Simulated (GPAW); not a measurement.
# CdS (Hawleyite): dielectric function, part 2 of 2

Aim: the dielectric function of CdS (Hawleyite), with and without local fields.

GPAW 26.7.0; LDA and many-body steps on it, plane waves.

So far. Step 4 (ALDA response): The static value is 7.22. Step 5 (RPA response, local-field cutoff (10×10×10 mesh, 65 …): The static value is 7.03.

### 6. RPA response, fewer bands (10×10×10 mesh, 11 bands, screening to 50 eV, broadening 0.2 eV)

Level of this step: linear response, RPA, on LDA, plane waves, PAW (GPAW).

run.py reads:

```python
import json
import numpy as np
from gpaw.mpi import world
from gpaw.response.df import DielectricFunction

df = DielectricFunction('full.gpw',
    ecut=50,
    nbands=11,
    eta=0.2,
    frequencies={'type': 'nonlinear', 'domega0': 0.05, 'omega2': 10.0},
    intraband=False,
    txt='df.txt')
res = {'optical': {}, 'eels': []}
for d in 'x':
    y0, y = df.get_dielectric_function(direction=d, xc='RPA', filename=None)
    res['optical'][d] = [y0.real, y0.imag, y.real, y.imag]
res['w'] = df.get_frequencies()
for q_c in []:
    res['eels'].append(df.get_eels_spectrum(q_c=q_c, xc='RPA', filename=None))

if world.rank == 0:
    with open('result.json', 'w') as f:
        json.dump(res, f, default=lambda x: x.tolist())
```

Launch:

```bash
> mpirun -n 12 gpaw python run.py
```

Numbers of over 12 decimals in the logs are rounded to 6 here.

Log:

```text
Using integrator: PointIntegrator
NonLinearFrequencyDescriptor(from 0.000 to 19.379 eV, 216 points)
Nonperiodic BCs:  [False False False]
Using integrator: PointIntegrator
NonLinearFrequencyDescriptor(from 0.000 to 19.379 eV, 216 points)
Nonperiodic BCs:  [False False False]

Calculating chi0 body with:
    Ground state adapter containing:
    Number of spins: 1
    Number of kpoints: 1000
    Number of irreducible kpoints: 47
    Number of completely occupied states: 9
    Number of partially occupied states: 9
    Occupied states memory: 1.271805 M / cpu

[...]
Ground state adapter containing:
    Number of spins: 1
    Number of kpoints: 1000
    Number of irreducible kpoints: 47
    Number of completely occupied states: 9
    Number of partially occupied states: 9
    Occupied states memory: 1.271805 M / cpu

    Linear response parametrization:
    Number of frequency points: 216
    Planewave cutoff: 50.0
    Number of bands: 11
    Number of planewaves: 51
    Broadening (eta): 0.2
Integrating chi0 head and wings.

Symmetries of q_c:
    Direct symmetries (Uq -> q): 24
    Indirect symmetries (TUq -> q): 24
In total 48 allowed symmetries.

  [... matrices ...]
47 groups of equivalent kpoints. 95.3% reduction.

Integral kind: spectral function wings
```

Elapsed: 4.2 s, on 12 MPI ranks of Arm Neoverse V1, shared host; peak memory 1.8 GiB.

This step gave:

```
ε at zero frequency           : 6.155
the same without local fields : 6.433
```

### 7. RPA response, scissors (10×10×10 mesh, 65 bands, screening to 50 eV, broadening 0.2 eV)

Changes to run.py since step 6:

```diff
@@ -7,3 +7,3 @@
     ecut=50,
-    nbands=11,
+    nbands=65,
     eta=0.2,
@@ -11,2 +11,3 @@
     intraband=False,
+    eshift=1.5,
     txt='df.txt')
```

Launch:

```bash
> mpirun -n 12 gpaw python run.py
```

Log:

```text
Using integrator: PointIntegrator
NonLinearFrequencyDescriptor(from 0.000 to 70.750 eV, 361 points)
Nonperiodic BCs:  [False False False]
Using integrator: PointIntegrator
NonLinearFrequencyDescriptor(from 0.000 to 70.750 eV, 361 points)
Nonperiodic BCs:  [False False False]

Calculating chi0 body with:
    Ground state adapter containing:
    Number of spins: 1
    Number of kpoints: 1000
    Number of irreducible kpoints: 47
    Number of completely occupied states: 9
    Number of partially occupied states: 9
    Occupied states memory: 1.271805 M / cpu

[...]
Ground state adapter containing:
    Number of spins: 1
    Number of kpoints: 1000
    Number of irreducible kpoints: 47
    Number of completely occupied states: 9
    Number of partially occupied states: 9
    Occupied states memory: 1.271805 M / cpu

    Linear response parametrization:
    Number of frequency points: 361
    Planewave cutoff: 50.0
    Number of bands: 65
    Number of planewaves: 51
    Broadening (eta): 0.2
Integrating chi0 head and wings.

Symmetries of q_c:
    Direct symmetries (Uq -> q): 24
    Indirect symmetries (TUq -> q): 24
In total 48 allowed symmetries.

  [... matrices ...]
47 groups of equivalent kpoints. 95.3% reduction.

Integral kind: spectral function wings
```

Wall time 5.4 s (12 MPI ranks); peak memory 3.3 GiB.

Numbers from this step:

- ε at zero frequency: 5.193
- the same without local fields: 5.664

The static value is 5.19.

### 8. RPA response, more bands than the file holds (10×10×10 mesh, 195 bands, screening to 30 eV, broadening 0.2 eV)

Changes to run.py since step 7:

```diff
@@ -6,4 +6,4 @@
 df = DielectricFunction('full.gpw',
-    ecut=50,
-    nbands=65,
+    ecut=30,
+    nbands=195,
     eta=0.2,
@@ -11,3 +11,2 @@
     intraband=False,
-    eshift=1.5,
     txt='df.txt')
```

Launch:

```bash
> mpirun -n 12 gpaw python run.py
```

Log:

```text

--- the script ended with ---
AssertionError: (195, 75)
```

Run time: 12 s. Hardware: 12 MPI ranks; peak memory 1.6 GiB.

The run stopped with an error after 12 s.

The fault put into this input: more bands than the file holds.

### 9. The runs together

Times are wall times on 12 MPI ranks of Arm Neoverse V1, shared host, good to a factor of about two.

```
                                                                                              run  ε(0)  without local fields   time
                                                                                     RPA response  6.92                  7.54   22 s
                                                                                    ALDA response  7.22                  7.54  7.2 s
RPA response, local-field cutoff (10×10×10 mesh, 65 bands, screening to 15 eV, broadening 0.2 eV)  7.03                  7.54  7.9 s
       RPA response, fewer bands (10×10×10 mesh, 11 bands, screening to 50 eV, broadening 0.2 eV)  6.15                  6.43  4.2 s
          RPA response, scissors (10×10×10 mesh, 65 bands, screening to 50 eV, broadening 0.2 eV)  5.19                  5.66  5.4 s
```

### 10. Summary of results

* RPA response: ε(0) 6.92
* ALDA response: ε(0) 7.22
* RPA response, local-field cutoff (10×10×10 mesh, 65 bands, screening to 15 eV, broadening 0.2 eV): ε(0) 7.03
* RPA response, fewer bands (10×10×10 mesh, 11 bands, screening to 50 eV, broadening 0.2 eV): ε(0) 6.15
* RPA response, scissors (10×10×10 mesh, 65 bands, screening to 50 eV, broadening 0.2 eV): ε(0) 5.19

**Reading.** In the optical limit the electronic ε(0) is 6.92, against 7.54 without local fields. ALDA response: ε(0) = 7.22. RPA response, local-field cutoff (10×10×10 mesh, 65 bands, screening to 15 eV, broadening 0.2 eV): ε(0) = 7.03. RPA response, fewer bands (10×10×10 mesh, 11 bands, screening to 50 eV, broadening 0.2 eV): ε(0) = 6.15. RPA response, scissors (10×10×10 mesh, 65 bands, screening to 50 eV, broadening 0.2 eV): ε(0) = 5.19. ε(0) converges slowly with a Γ-centred mesh, and this one is not shown settled. Unless a shift is named, the levels are those of the density functional, and only a kernel with a long-range part can bind an exciton.

[Paths, hosts, dates, memory and timing lines, banners, echoed tables and standing remarks are left out of the program output.]

[Logs are printed without paths, hosts, clocks, repeated set-up lines and the standing remarks that a program may print on its own settings, such as how far it seeks lower states.]

[Runs of the session that timed out or met a known fault of the program may be left out.]

[Hosts, paths, dates, database ids (printed as entryN), source tags and the programs' standing remarks are cut or masked in the printed files.]
